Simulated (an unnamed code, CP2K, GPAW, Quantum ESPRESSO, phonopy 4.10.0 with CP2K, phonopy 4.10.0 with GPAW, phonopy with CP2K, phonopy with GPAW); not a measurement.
# SnO2 (Cassiterite): modes at Γ in several programs

Is this structure of SnO2 (Cassiterite) stable at the zone centre, and do the programs agree?

Program: GPAW 26.7.0. Level of theory: DFT PBE, scalar-relativistic, plane waves, GPAW PAW setups (first level). Results are calculated unless marked as measured.

Most raw output is cut from this account.

### Step 1. The structure

Symmetry: P4_2/mnm, No. 136, tetragonal system. Conventional cell: a = 4.738 Å, b = 4.738 Å, c = 3.187 Å, α = 90.00°, β = 90.00°, γ = 90.00°. Nearest to Sn lie 6 O at 2.05 to 2.06 Å. Nearest to O lie 3 Sn at 2.05 to 2.06 Å. Farther neighbours and most contacts between anions are not listed.

### Step 2. A first look

A cheap run with smearing and empty bands tells whether the crystal has a gap, which sets the smearing width and the k meshes later on.

This step: DFT PBE, scalar-relativistic, plane waves, PAW (unnamed code).

Input file input.yaml:

```yaml
crystal:
  lattice:
    - [4.738, 0.0, 0.0]
    - [0.0, 4.738, 0.0]
    - [0.0, 0.0, 3.1865]
  atoms:
    - { symbol: Sn, position: [0.0, 0.0, 0.0] }
    - { symbol: Sn, position: [0.5, 0.5, 0.5] }
    - { symbol: O, position: [0.3071, 0.3071, 0.0] }
    - { symbol: O, position: [0.1929, 0.8071, 0.5] }
    - { symbol: O, position: [0.6929, 0.6929, 0.0] }
    - { symbol: O, position: [0.8071, 0.1929, 0.5] }
kpoints:
  mp_grid: { grid: [4, 4, 6] }
hamiltonian:
  xc: pbe
scf:
  occupations: { method: gaussian, width: 0.1 }
output:
  forces: true
  stress: true
  eigenvalues: true
```

Command:

```bash
$ dft run input.yaml --threads 4 --pin off --max-ram 9216MiB --backend cpu --events-out ev --progress --plain --runs-dir out
```

Elapsed: 0.62 s, on 4 threads of AMD EPYC 7R13 (Zen 3), shared host; peak memory 0.44 GiB.

Worked out from the results:

```
pressure          : 11.07 GPa
gap on the k-mesh : 1.282 eV
volume per atom   : 11.92 Å³
```

A gap of 1.3 eV opens on this mesh, so the crystal is taken as an insulator; the start stands at 11 GPa.

### Step 3. Relaxing the cell, Quantum ESPRESSO PBE

A level has its own equilibrium cell, which is sought here; levels that aren't relaxed below take the first one's cell. Plane waves with SSSP efficiency potentials: the basis doesn't move with the atoms and converges with the cutoff.

This step: DFT PBE, scalar-relativistic, plane waves, SSSP efficiency pseudopotentials (Quantum ESPRESSO 7.5).

Input file relax.py:

```python
import os
import numpy as np
from ase.io import read, write
from ase.calculators.espresso import Espresso, EspressoProfile
from ase.constraints import FixSymmetry
from ase.optimize import BFGS
from ase.filters import FrechetCellFilter

def calculator(label):
    return Espresso(profile=EspressoProfile(command='mpirun -n 4 pw.x -nk 4', pseudo_dir=os.path.abspath('pseudo')), directory=label,
                    pseudopotentials={'Sn': 'Sn.upf', 'O': 'O.upf'}, kpts=(6, 6, 8),
                    input_data=dict(ecutwfc=81.0, ecutrho=648.0, occupations='smearing', smearing='gaussian', degauss=0.002, conv_thr=1e-10,
                                    mixing_beta=0.7, electron_maxstep=200, tprnfor=True, tstress=True))

atoms = read('POSCAR')
atoms.set_constraint(FixSymmetry(atoms, symprec=1e-3))
atoms.calc = calculator('relax')
opt = BFGS(FrechetCellFilter(atoms), trajectory='relax.traj')
if not opt.run(fmax=0.002, steps=80):
    raise RuntimeError('relaxation not converged')
print('cell', atoms.cell.cellpar().round(4), 'volume per atom', round(atoms.get_volume() / len(atoms), 4))
```

Input file POSCAR:

```
Sn O 
 1.0000000000000000
     4.7380000000000004    0.0000000000000000    0.0000000000000000
     0.0000000000000000    4.7380000000000004    0.0000000000000000
     0.0000000000000000    0.0000000000000000    3.1865000000000001
 Sn  O  
   2   4
Direct
  0.0000000000000000  0.0000000000000000  0.0000000000000000
  0.5000000000000000  0.5000000000000000  0.5000000000000000
  0.3071000000000000  0.3071000000000000  0.0000000000000000
  0.1929000000000000  0.8071000000000000  0.5000000000000000
  0.6929000000000000  0.6929000000000000  0.0000000000000000
  0.8071000000000000  0.1929000000000000  0.5000000000000000
```

Command:

```bash
$ python relax.py
```

The run was cut off at its time limit.

The time allotted to this level ran out, so this level gives no phonons.

### Step 4. The level's own cell, GPAW PBE

A level has its own equilibrium cell, which is sought here; levels that aren't relaxed below take the first one's cell. Plane waves don't move with the atoms and converge with the cutoff; the PAW setups add fixed atomic parts.

This step: DFT PBE, scalar-relativistic, plane waves, GPAW PAW setups (GPAW 26.7.0).

Input file relax.py:

```python
import os
import numpy as np
from ase.io import read, write
from gpaw import GPAW, PW, FermiDirac
from ase.constraints import FixSymmetry
from ase.optimize import BFGS
from ase.filters import FrechetCellFilter

def calculator(label):
    return GPAW(mode=PW(850), xc='PBE', kpts={'size': (6, 6, 8), 'gamma': True}, occupations=FermiDirac(0.01),
                convergence={'forces': 1e-4, 'density': 1e-7}, maxiter=200, txt=label + '.txt')

atoms = read('POSCAR')
atoms.set_constraint(FixSymmetry(atoms, symprec=1e-3))
atoms.calc = calculator('relax')
opt = BFGS(FrechetCellFilter(atoms), trajectory='relax.traj')
if not opt.run(fmax=0.002, steps=80):
    raise RuntimeError('relaxation not converged')
print('cell', atoms.cell.cellpar().round(4), 'volume per atom', round(atoms.get_volume() / len(atoms), 4))
```

POSCAR is that of step 3.

Command:

```bash
$ mpirun -n 4 gpaw python relax.py
```

Relaxation path:

| step | energy less that of the first step (eV) | largest force (eV/Å) | volume (Å³) |
| --- | --- | --- | --- |
| 1 | 0.0000 | 0.2543 | 71.53 |
| 2 | -0.0242 | 0.1452 | 71.90 |
| 3 | -0.0870 | 0.2433 | 73.91 |
| 4 | -0.0929 | 0.2271 | 74.35 |
| 5 | -0.0992 | 0.1071 | 74.90 |
| 6 | -0.1003 | 0.0244 | 74.96 |
| 7 | -0.1005 | 0.0064 | 74.92 |
| 8 | -0.1006 | 0.0133 | 74.89 |
| 9 | -0.1008 | 0.0226 | 74.85 |
| 10 | -0.1010 | 0.0229 | 74.86 |
| 11 | -0.1012 | 0.0121 | 74.91 |
| 12 | -0.1012 | 0.0027 | 74.96 |
| 13 | -0.1012 | 0.0002 | 74.97 |

| conventional cell, symmetrised | before | after | change |
| --- | --- | --- | --- |
| a (Å) | 4.738 | 4.818 | +1.7 % |
| b (Å) | 4.738 | 4.818 | +1.7 % |
| c (Å) | 3.187 | 3.230 | +1.4 % |
| volume (Å³/atom) | 11.92 | 12.50 | +4.8 % |

Final coordinates:

```xyz
6
Lattice="4.8178 0.0000 0.0000 0.0000 4.8178 0.0000 0.0000 0.0000 3.2300" Properties=species:S:1:pos:R:3 pbc="T T T"
Sn    0.0000    0.0000    0.0000
Sn    2.4089    2.4089    1.6150
O     1.4768    1.4768    0.0000
O     0.9320    3.8857    1.6150
O     3.3409    3.3409    0.0000
O     3.8857    0.9320    1.6150
```

Numbers from this step:

| Quantity | Value |
| --- | --- |
| volume per atom | 12.50 Å³ |

The cutoff is raised for this step, since the stress converges more slowly than the forces and a low one would shrink the cell.

### Step 5. Displaced cells, GPAW PBE (own cell)

At the zone centre all cells move alike, so single atoms of the unit cell are moved, by 0.02 Å along the few directions that symmetry leaves unlike.

Input file forces.py:

```python
import os
import numpy as np
from ase.io import read, write
from gpaw import GPAW, PW, FermiDirac
from glob import glob
from ase.parallel import parprint, world

def calculator(label):
    return GPAW(mode=PW(400), xc='PBE', kpts={'size': (6, 6, 8), 'gamma': True}, occupations=FermiDirac(0.01),
                convergence={'forces': 1e-4, 'density': 1e-7}, maxiter=200, txt=label + '.txt')

forces = []
for name in sorted(glob('POSCAR-*')):
    atoms = read(name, format='vasp')
    atoms.calc = calculator(name.replace('POSCAR', 'disp'))
    forces.append(atoms.get_forces())
    parprint(name, 'energy', round(atoms.get_potential_energy(), 6), 'eV  largest force', round(float(abs(forces[-1]).max()), 5), 'eV/A', flush=True)
if world.rank == 0:
    np.save('forces.npy', np.array(forces))
```

Input file POSCAR:

```
Sn O 
 1.0000000000000000
     4.8177519000000002    0.0000000000000000    0.0000000000000000
     0.0000000000000000    4.8177519000000002    0.0000000000000000
     0.0000000000000000    0.0000000000000000    3.2300153999999996
 Sn  O  
   2   4
Direct
  0.0000000000000000  0.0000000000000000  0.0000000000000000
  0.5000000000000000  0.5000000000000000  0.5000000000000000
  0.3065388000000000  0.3065388000000000  0.0000000000000000
  0.1934612000000000  0.8065387999999999  0.5000000000000000
  0.6934612000000000  0.6934612000000000  0.0000000000000000
  0.8065387999999999  0.1934612000000000  0.5000000000000000
```

Input file displace.py:

```python
import phonopy
from phonopy.interface.calculator import read_crystal_structure, write_supercells_with_displacements

cell, info = read_crystal_structure('POSCAR', interface_mode='vasp')
ph = phonopy.Phonopy(cell, supercell_matrix=[1, 1, 1], primitive_matrix='P')
ph.generate_displacements(distance=0.02)
write_supercells_with_displacements('vasp', ph.supercell, ph.supercells_with_displacements)
ph.save('phonopy_disp.yaml')
print(len(ph.supercells_with_displacements), 'displaced supercells of', len(ph.supercell), 'atoms')
```

Command:

```bash
$ python displace.py
$ mpirun -n 4 gpaw python forces.py
```

Worked out from the results:

| Item | Value |
| --- | --- |
| net force left over, by displaced cell | 2.80e-4, 0.02898, 0.02966 eV/Å |

The largest force components lie between 0.15 and 0.36 eV/Å. The forces are taken at 400 eV, well under the cutoff of the relaxation, so they carry a larger basis error. The forces don't sum to zero: up to 0.030 eV/Å is left over, a ripple of the grid that the frequencies inherit.

### Step 6. From forces to phonons, GPAW PBE (own cell)

Forces over shifts give the constants, symmetry fills in the rest, and the drift of the forces is removed so that the acoustic modes vanish at Γ.

Input file phonons.py:

```python
import numpy as np
import phonopy

ph = phonopy.load('phonopy_disp.yaml', produce_fc=False, is_nac=False)
f = np.load('forces.npy')
ph.forces = f - f.mean(axis=1, keepdims=True)
ph.produce_force_constants()
ph.symmetrize_force_constants()
ph.run_qpoints([[0, 0, 0]])
print('THz', np.round(ph.qpoints.frequencies[0], 3))
ph.set_irreps([0, 0, 0], degeneracy_tolerance=0.05)
ph.show_irreps()
```

Command:

```bash
$ python phonons.py
```

Numbers from this step:

```yaml
highest_optical_zone_centre_mode_no_lo_to_term: 708.8 cm⁻¹
lowest_optical_zone_centre_mode: 97.35 cm⁻¹
```

No LO-TO term; unit eigenvectors of the mass-weighted matrix. The modes at Γ (shares of kinetic energy by element, %):

| mode | frequency (cm⁻¹) | Sn % | O % |
| --- | --- | --- | --- |
| 1 | 0.0 | 79 | 21 |
| 2 | 0.0 | 79 | 21 |
| 3 | 0.0 | 79 | 21 |
| 4 | 97.4 | 0 | 100 |
| 5 | 152.4 | 94 | 6 |
| 6 | 215.5 | 19 | 81 |
| 7 | 215.5 | 19 | 81 |
| 8 | 262.6 | 94 | 6 |
| 9 | 262.6 | 94 | 6 |
| 10 | 322.7 | 0 | 100 |
| 11 | 446.6 | 21 | 79 |
| 12 | 484.4 | 0 | 100 |
| 13 | 484.4 | 0 | 100 |
| 14 | 550.7 | 8 | 92 |
| 15 | 550.7 | 8 | 92 |
| 16 | 568.0 | 6 | 94 |
| 17 | 600.5 | 0 | 100 |
| 18 | 708.8 | 0 | 100 |

Displacements in mode 4 (97.4 cm⁻¹), the largest set to 1:
```
Sn1  0.00  0.00  0.00
Sn2  0.00  0.00  0.00
O3  -1.00  1.00  0.00
O4   1.00  1.00  0.00
O5   1.00 -1.00  0.00
O6  -1.00 -1.00  0.00
```

Displacements in mode 8 (262.6 cm⁻¹), the largest set to 1:
```
Sn1  1.00  0.30  0.00
Sn2 -0.96 -0.04  0.00
O3   0.08 -0.44  0.00
O4  -0.25 -0.49  0.00
O5   0.08 -0.44  0.00
O6  -0.25 -0.49  0.00
```

The lowest optical mode at Γ lies at 97 cm⁻¹.

### Step 7. Atoms to rest in the given cell, CP2K PBE DZVP-MOLOPT-SR-GTH

The cell is kept, and the atoms are brought to rest at this level, so that the force constants belong to its own geometry. Gaussian orbitals (DZVP-MOLOPT-SR-GTH) carry the states and a plane-wave grid the density; both limit the forces.

This step: DFT PBE, Gaussian and plane waves, DZVP-MOLOPT-SR-GTH basis, GTH pseudopotentials (CP2K 2026.2).

Input file relax.py:

```python
import os
import numpy as np
from ase.io import read, write
from ase.units import Rydberg
from ase.calculators.cp2k import CP2K
from ase.constraints import FixSymmetry
from ase.optimize import BFGS

INP = '''&FORCE_EVAL
 &DFT
  &XC
   &XC_FUNCTIONAL PBE
   &END
  &END
  &MGRID
   REL_CUTOFF 60
  &END
  &QS
   EPS_DEFAULT 1E-12
  &END
  &KPOINTS
   SCHEME MONKHORST-PACK 6 6 8
   GAMMA_CENTERED T
  &END
  &SCF
   EPS_SCF 2E-8
   SCF_GUESS ATOMIC
   ADDED_MOS 12
   &DIAGONALIZATION
   &END
   &MIXING
    METHOD BROYDEN_MIXING
    ALPHA 0.2
    NBUFFER 10
   &END
   &SMEAR
    METHOD FERMI_DIRAC
    ELECTRONIC_TEMPERATURE 300
   &END
  &END
 &END
&END'''

def calculator(label):
    return CP2K(command='mpirun -n 4 cp2k.psmp -s', label=label, xc=None, basis_set='DZVP-MOLOPT-SR-GTH', basis_set_file='BASIS_MOLOPT',
                potential_file='GTH_POTENTIALS', pseudo_potential='GTH-PBE', cutoff=1200 * Rydberg, max_scf=200,
                stress_tensor=False, print_level='MEDIUM', inp=INP)

atoms = read('POSCAR')
atoms.set_constraint(FixSymmetry(atoms, symprec=1e-3))
atoms.calc = calculator('relax')
opt = BFGS(atoms, trajectory='relax.traj')
if not opt.run(fmax=0.002, steps=80):
    raise RuntimeError('relaxation not converged')
print('cell', atoms.cell.cellpar().round(4), 'volume per atom', round(atoms.get_volume() / len(atoms), 4))
```

POSCAR is that of step 5.

Command:

```bash
$ python relax.py
```

No atom moved by 0.005 Å in the relaxation.

The free energy falls by 0.0 meV an atom, and the optimiser's largest gradient ends at 1.0e-5 eV/Å.

### Step 8. Forces on displaced atoms, CP2K PBE DZVP-MOLOPT-SR-GTH

Input file forces.py:

```python
import os
import numpy as np
from ase.io import read, write
from ase.units import Rydberg
from ase.calculators.cp2k import CP2K
from glob import glob

INP = '''&FORCE_EVAL
 &DFT
  &XC
   &XC_FUNCTIONAL PBE
   &END
  &END
  &MGRID
   REL_CUTOFF 60
  &END
  &QS
   EPS_DEFAULT 1E-12
  &END
  &KPOINTS
   SCHEME MONKHORST-PACK 6 6 8
   GAMMA_CENTERED T
  &END
  &SCF
   EPS_SCF 2E-8
   SCF_GUESS ATOMIC
   ADDED_MOS 12
   &DIAGONALIZATION
   &END
   &MIXING
    METHOD BROYDEN_MIXING
    ALPHA 0.2
    NBUFFER 10
   &END
   &SMEAR
    METHOD FERMI_DIRAC
    ELECTRONIC_TEMPERATURE 300
   &END
  &END
 &END
&END'''

def calculator(label):
    return CP2K(command='mpirun -n 4 cp2k.psmp -s', label=label, xc=None, basis_set='DZVP-MOLOPT-SR-GTH', basis_set_file='BASIS_MOLOPT',
                potential_file='GTH_POTENTIALS', pseudo_potential='GTH-PBE', cutoff=1200 * Rydberg, max_scf=200,
                stress_tensor=False, print_level='MEDIUM', inp=INP)

forces = []
for name in sorted(glob('POSCAR-*')):
    atoms = read(name, format='vasp')
    atoms.calc = calculator(name.replace('POSCAR', 'disp'))
    forces.append(atoms.get_forces())
    print(name, 'energy', round(atoms.get_potential_energy(), 6), 'eV  largest force', round(float(abs(forces[-1]).max()), 5), 'eV/A', flush=True)
    atoms.calc.close()
np.save('forces.npy', np.array(forces))
```

Input file POSCAR:

```
Sn O 
 1.0000000000000000
     4.8177519000000002    0.0000000000000000    0.0000000000000000
     0.0000000000000000    4.8177519000000002    0.0000000000000000
     0.0000000000000000    0.0000000000000000    3.2300153999999996
 Sn  O  
   2   4
Direct
  0.0000000000000000  0.0000000000000000  0.0000000000000000
  0.5000000000000000  0.5000000000000000  0.5000000000000000
  0.3066794000000000  0.3066794000000000  0.0000000000000000
  0.1933206000000000  0.8066794000000000  0.5000000000000000
  0.6933206000000000  0.6933206000000000  0.0000000000000000
  0.8066794000000000  0.1933206000000000  0.5000000000000000
```

displace.py is that of step 5.

Command:

```bash
$ python displace.py
$ python forces.py
```

Numbers from this step:

```
net force left over, by displaced cell : 2.00e-5, 0.00193, 0.0037 eV/Å
```

The largest force components lie between 0.20 and 0.36 eV/Å.

### Step 9. From forces to phonons, CP2K PBE DZVP-MOLOPT-SR-GTH

phonons.py is that of step 6.

Command:

```bash
$ python phonons.py
```

Worked out from the results:

```
highest optical zone-centre mode (no LO-TO term) : 715.7 cm⁻¹
lowest optical zone-centre mode                  : 88.18 cm⁻¹
```

No LO-TO term; unit eigenvectors of the mass-weighted matrix. Modes at Γ, with each element's share of the kinetic energy:

| mode | frequency (cm⁻¹) | Sn % | O % |
| --- | --- | --- | --- |
| 1 | 0.0 | 79 | 21 |
| 2 | 0.0 | 79 | 21 |
| 3 | 0.0 | 79 | 21 |
| 4 | 88.2 | 0 | 100 |
| 5 | 141.9 | 93 | 7 |
| 6 | 212.9 | 18 | 82 |
| 7 | 212.9 | 18 | 82 |
| 8 | 263.1 | 96 | 4 |
| 9 | 263.1 | 96 | 4 |
| 10 | 344.9 | 0 | 100 |
| 11 | 440.8 | 21 | 79 |
| 12 | 457.5 | 0 | 100 |
| 13 | 457.5 | 0 | 100 |
| 14 | 548.9 | 7 | 93 |
| 15 | 562.8 | 8 | 92 |
| 16 | 562.8 | 8 | 92 |
| 17 | 605.4 | 0 | 100 |
| 18 | 715.7 | 0 | 100 |

The highest optical mode goes from 709 cm⁻¹ in the first level to 716 cm⁻¹ in the same cell.

### Step 10. The two compared: GPAW PBE 400 (own cell) and CP2K PBE DZVP-MOLOPT-SR-GTH 1200

Modes are matched by rank at each shared wavevector, so modes of unlike symmetry can be paired where their order differs.

Worked out from the results:

- root-mean-square difference: 12.73 cm⁻¹
- largest difference: 26.9 cm⁻¹

The 12 of 15 modes that differ most. Frequencies side by side:

| q (reciprocal lattice) | mode | GPAW PBE 400 (own cell) (cm⁻¹) | CP2K PBE DZVP-MOLOPT-SR-GTH 1200 (cm⁻¹) |
| --- | --- | --- | --- |
| 0 0 0 | 4 | 97.35 | 88.18 |
| 0 0 0 | 5 | 152.4 | 141.9 |
| 0 0 0 | 6 | 215.5 | 212.9 |
| 0 0 0 | 7 | 215.5 | 212.9 |
| 0 0 0 | 10 | 322.7 | 344.9 |
| 0 0 0 | 11 | 446.6 | 440.8 |
| 0 0 0 | 12 | 484.4 | 457.5 |
| 0 0 0 | 13 | 484.4 | 457.5 |
| 0 0 0 | 15 | 550.6 | 562.8 |
| 0 0 0 | 16 | 568 | 562.8 |
| 0 0 0 | 17 | 600.5 | 605.4 |
| 0 0 0 | 18 | 708.8 | 715.7 |

The largest difference on the solved modes is 26.9 cm⁻¹, 3.8 % of the first level's highest frequency, between 484 and 457 cm⁻¹ as paired by rank.

### Step 11. The ladder

Results are set side by side.

Optical modes at the zone centre, no LO-TO term. Levels:

| level | volume (Å³/atom) | highest (cm⁻¹) | median (cm⁻¹) | lowest optical (cm⁻¹) | imaginary modes |
| --- | --- | --- | --- | --- | --- |
| GPAW PBE 400 (own cell) | 12.49 | 708.8 | 446.6 | 97.3 | 0 |
| CP2K PBE DZVP-MOLOPT-SR-GTH 1200 | 12.49 | 715.7 | 440.8 | 88.2 | 0 |

The highest mode spans 708.8 to 715.7 cm⁻¹ over the rows.

### Step 12. Summary of results

```yaml
space_group_after_relaxation: P4_2/mnm
highest_and_lowest_optical_mode_gpaw_pbe_400_own_cell: 709 and 97 cm⁻¹
highest_and_lowest_optical_mode_cp2k_pbe_dzvp_molopt_sr_gth_1200: 716 and 88 cm⁻¹
highest_optical_zone_centre_mode_no_lo_to_term_first_level: 708.8 cm⁻¹
```

**Reading.** With GPAW PBE the optical modes of SnO2 (Cassiterite) at the zone centre run from 97 to 709 cm⁻¹, so it is stable at Γ. Without the LO-TO term the highest polar mode is the transverse one. In the first level's cell, CP2K PBE DZVP-MOLOPT-SR-GTH 1200 misses GPAW PBE 400 by 1.8 % of its highest frequency (root mean square). The forces of GPAW PBE (own cell) don't sum to zero, a ripple of the grid, which takes part in the differences above. Where modes are paired by rank, a crossing of modes can hide larger changes than these shares show. No phonons were obtained from Quantum ESPRESSO PBE. No row of the table has an imaginary mode at the zone centre; other wavevectors were not solved. No LO-TO term was added to the displaced-cell results, so polar modes near Γ lack their splitting. These are harmonic frequencies at zero temperature: anharmonic shifts and linewidths and thermal expansion are left out.

[Host names and launcher messages were left out of these logs when they were recorded.]

[Logs are printed without paths, hosts, clocks, repeated set-up lines and the standing remarks that a program may print on its own settings, such as how far it seeks lower states.]

[Hosts, paths, dates, database ids (printed as entryN), source tags and the programs' standing remarks are cut or masked in the printed files.]
